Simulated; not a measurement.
# CoO: parallel and opposed starts, part 2 of 2

Aim: find out whether CoO carries moments, and which collinear order costs least.

Plane-wave spin-polarised DFT; first run at LDA with U = 3.5 eV on Co d; each input names its own settings.

So far, largest site moment (μB): step 2 (run 1 (ferro +)) 2.57; step 3 (run 2 (antiferro q=(0,0,1/2) +−)) 2.49.

## (4) Order 3, typed as antiferro q=(0,1/2,1/2) +−

Level of this step: LDA with U = 3.5 eV on Co d; plane-wave spin-polarised DFT, collinear, default PAW files, self-consistent single point.

A self-consistent run from these starting moments shows which magnetic state they lead to.

To compare like with like, the orbital state of the lowest run so far is carried over.

The cell is doubled to 4 atoms to hold this order.

This run holds the same structure in another cell (b 3.014 → 6.029 Å, c 6.029 → 5.221 Å, α 60.0 → 30.0°, β 60.0 → 54.7°).

input.yaml reads:

```yaml
crystal:
  lattice:
    - [0.0, 2.1315, 2.1315]
    - [4.263, 0.0, 4.263]
    - [4.263, 2.1315, 2.1315]
  atoms:
    - { symbol: Co, position: [0.0, 0.0, 0.0], spin: 3.0 }
    - { symbol: Co, position: [0.0, 0.5, 0.0], spin: -3.0 }
    - { symbol: O, position: [0.5, 0.0, 0.5] }
    - { symbol: O, position: [0.5, 0.5, 0.5] }
magnetization:
  spin_polarized: true
kpoints:
  mp_grid: { grid: [10, 5, 10] }
hamiltonian:
  xc: lda
  hubbard:
    occupation_matrices:
      a0_more:
        matrix:
          - [0.9901, 0.0, 0.0, 0.0, -0.0004]
          - [0.0, 0.997, 0.0005, 0.0002, -0.0005]
          - [0.0, 0.0005, 0.997, -0.0002, -0.0005]
          - [0.0, 0.0002, -0.0002, 0.9902, 0.0]
          - [-0.0004, -0.0005, -0.0005, 0.0, 0.9968]
      a0_less:
        matrix:
          - [0.1898, -0.0558, -0.0558, 0.0, -0.1054]
          - [-0.0558, 0.6783, -0.2883, -0.0959, 0.3105]
          - [-0.0558, -0.2883, 0.6783, 0.0959, 0.3105]
          - [0.0, -0.0959, 0.0959, 0.1937, 0.0]
          - [-0.1054, 0.3105, 0.3105, 0.0, 0.6327]
    sites:
      - { site: 0, l: d, u_eff: 3.5, starting_ns: [{ spin: up, occupation_matrix: a0_more }, { spin: down, occupation_matrix: a0_less }] }
      - { site: 1, l: d, u_eff: 3.5, starting_ns: [{ spin: up, occupation_matrix: a0_less }, { spin: down, occupation_matrix: a0_more }] }
scf:
  occupations: { method: fermi_dirac, width: 0.1 }
  lower_state_search: "off"
checkpoint:
  write: ground.run
  compress: false
  write_wavefunctions: false
  write_every: 100000
```

On the command line:

```bash
dft run input.yaml --threads 2 --pin off --max-ram 5120MiB --backend cpu --events-out ev --progress --plain --runs-dir out
```

Numbers of over 12 decimals in the logs are rounded to 6 here.

Log:

```text
[...]
Free energy (F): -11230.412096 eV
[...]
Internal energy: -11230.411483 eV  (E = F + TS)
E sigma→0 (E₀):  -11230.411790 eV
Entropy (-TS):   -0.000614 eV (-0.153 meV/atom)
Fermi energy:    13.672908 eV
[...]
--- Specified on-site occupations, and those of the state reported ---
  electrons in the specified blocks: 14.6878 specified, 14.6129 found
[...]
Occupation matrices written to <dir>
[key lines of the parts left out:]
SCF converged after 21 iterations
Magnetization: 0.0000 μB (23.0000 up, 23.0000 down)
```

It took 15 s on 2 threads of Arm Neoverse V2, shared host; peak memory 0.68 GiB.

Site moment by atom:

```tsv
atom	site moment (μB)
Co1	2.57
Co2	-2.57
O3	-0.09
O4	0.09
```

The run ends antiferromagnetic, with moments up to 2.57 μB, 12.4 meV an atom above the first run in free energy.

## (5) Start 4: ferro +

An open shell under U can end in several orbital states, so this order is run again from the occupation matrices of the lowest run so far.

input.yaml, as its differences from that of step 4:

```diff
@@ -3,8 +3,6 @@
     - [0.0, 2.1315, 2.1315]
-    - [4.263, 0.0, 4.263]
-    - [4.263, 2.1315, 2.1315]
+    - [2.1315, 0.0, 2.1315]
+    - [2.1315, 2.1315, 0.0]
   atoms:
     - { symbol: Co, position: [0.0, 0.0, 0.0], spin: 3.0 }
-    - { symbol: Co, position: [0.0, 0.5, 0.0], spin: -3.0 }
-    - { symbol: O, position: [0.5, 0.0, 0.5] }
     - { symbol: O, position: [0.5, 0.5, 0.5] }
@@ -13,3 +11,3 @@
 kpoints:
-  mp_grid: { grid: [10, 5, 10] }
+  mp_grid: { grid: [10, 10, 10] }
 hamiltonian:
@@ -34,3 +32,2 @@
       - { site: 0, l: d, u_eff: 3.5, starting_ns: [{ spin: up, occupation_matrix: a0_more }, { spin: down, occupation_matrix: a0_less }] }
-      - { site: 1, l: d, u_eff: 3.5, starting_ns: [{ spin: up, occupation_matrix: a0_less }, { spin: down, occupation_matrix: a0_more }] }
 scf:
```

Log:

```text
[...]
Crystal: 2 atoms, lattice volume = 19.368 Å³
Basis set: ecut = 420 eV, 339 PW (Γ)
Bands: 17, of which v1, the nominal top of the filled ones, is band 12 counted from 1 (11 counted from 0)
Symmetry: 4 space group operations
k-points: 282 of 1000
[...]
Starting moments: Σ|m| = 3 μB on 1 of 2 sites
[...]
Free energy (F): -5615.230840 eV
[...]
Internal energy: -5615.230537 eV  (E = F + TS)
E sigma→0 (E₀):  -5615.230689 eV
Entropy (-TS):   -0.000303 eV (-0.151 meV/atom)
Fermi energy:    13.520906 eV
[...]
--- Specified on-site occupations, and those of the state reported ---
  electrons in the specified blocks: 7.3439 specified, 7.3125 found
[...]
Occupation matrices written to <dir>
[key lines of the parts left out:]
SCF converged after 16 iterations
Magnetization: 2.9996 μB (12.9998 up, 10.0002 down)
```

Elapsed: 7.9 s, on 2 threads; peak memory 0.42 GiB; 15 s of CPU time.

The run ends ferromagnetic, with moments up to 2.57 μB.

It ends on the same state as the earlier run of this order.

## (6) Energies of the orders

Lowest of the starts tried; no proof of the ground state. Ranking, by row:

```tsv
typed order	final state	order kept	energy over the lowest (meV an atom)	energy (meV a magnetic atom)	largest moment (μB)	net moment (μB a cell)	atoms
antiferro q=(0,0,1/2) +-	antiferromagnetic	yes	0	0	2.495	0	4
ferro +	ferromagnetic	yes	51.47	102.9	2.574	3	2
antiferro q=(0,1/2,1/2) +-	antiferromagnetic	yes	63.87	127.7	2.567	0	4
```

## (7) Against a Heisenberg model

Couplings from a run on the lowest state (constrained moments), the nearest shells, then any above a tenth of the largest J:

```tsv
pair	distance (Å)	mean J (meV)	range within the shell (meV)
Co–Co	3.01	1.45	1.7
Co–Co	4.26	-8.44	0.13
Co–Co	5.22	0.0186	0.065
Co–Co	6.03	-0.117	0.018
Co–Co	6.74	-0.0419	0.058
Co–Co	7.38	-0.00295	0
Co–Co	7.98	-0.00120	0.0059
Co–Co	8.53	0.194	0
```

With E = −Σ J e·e over ordered pairs, summed pair by pair out to 9.04 Å, the orders cost (meV a magnetic atom):

```tsv
typed order	self-consistent	from the couplings
antiferro q=(0,0,1/2) +-	0.0	0.0
ferro +	102.9	82.3
antiferro q=(0,1/2,1/2) +-	127.7	104.9
```

## (8) Outcome

| Quantity | Value |
| --- | --- |
| lowest state found | antiferromagnetic (typed antiferro q=(0,0,1/2) +−) |
| largest site moment in that state | 2.49 μB |
| net moment a cell in that state | 0 μB |
| next state | ferromagnetic, 103 meV a magnetic atom higher |

Of the runs that finished, the antiferromagnetic state from the start «antiferro q=(0,0,1/2) +−» lies lowest, with moments up to 2.49 μB, 103 meV a magnetic atom below the next, a ferromagnetic state. The moments on Co change by no more than 4 % between the orders, so they keep their size. A coupling run on the lowest state with moments reads a negative rotation (-22 meV a cell at q = (-0.50, -0.50, 0.00) of its cell, a point of a coarse mesh), so another order, collinear or not, may lie lower; for orders in the ranking the self-consistent energies outweigh this reading. The couplings rank the orders as the self-consistent runs do; the largest miss is 22.8 meV, on an order at 128 meV.

Caveats: Only 3 distinct end states were reached, which is no proof of the ground state: further patterns and wavevectors are not in the ranking. The cell is a database entry; whether it is the phase that this substance takes at low temperature was not checked, so the results belong to this structure alone. The program's own search for lower states was off in the run that this rests on.

[Logs and program files are shortened in this print: banners, set-up blocks, solver, clock and traceback lines can be left out without a mark of their own.]

[Logs are printed without paths, hosts, clocks, repeated set-up lines and the standing remarks that a program may print on its own settings, such as how far it seeks lower states.]

[Hosts, paths, dates, database ids (printed as entryN), source tags and the programs' standing remarks are cut or masked in the printed files.]

[Where a cell is said to come from a database of computed structures, the database is the Materials Project.]
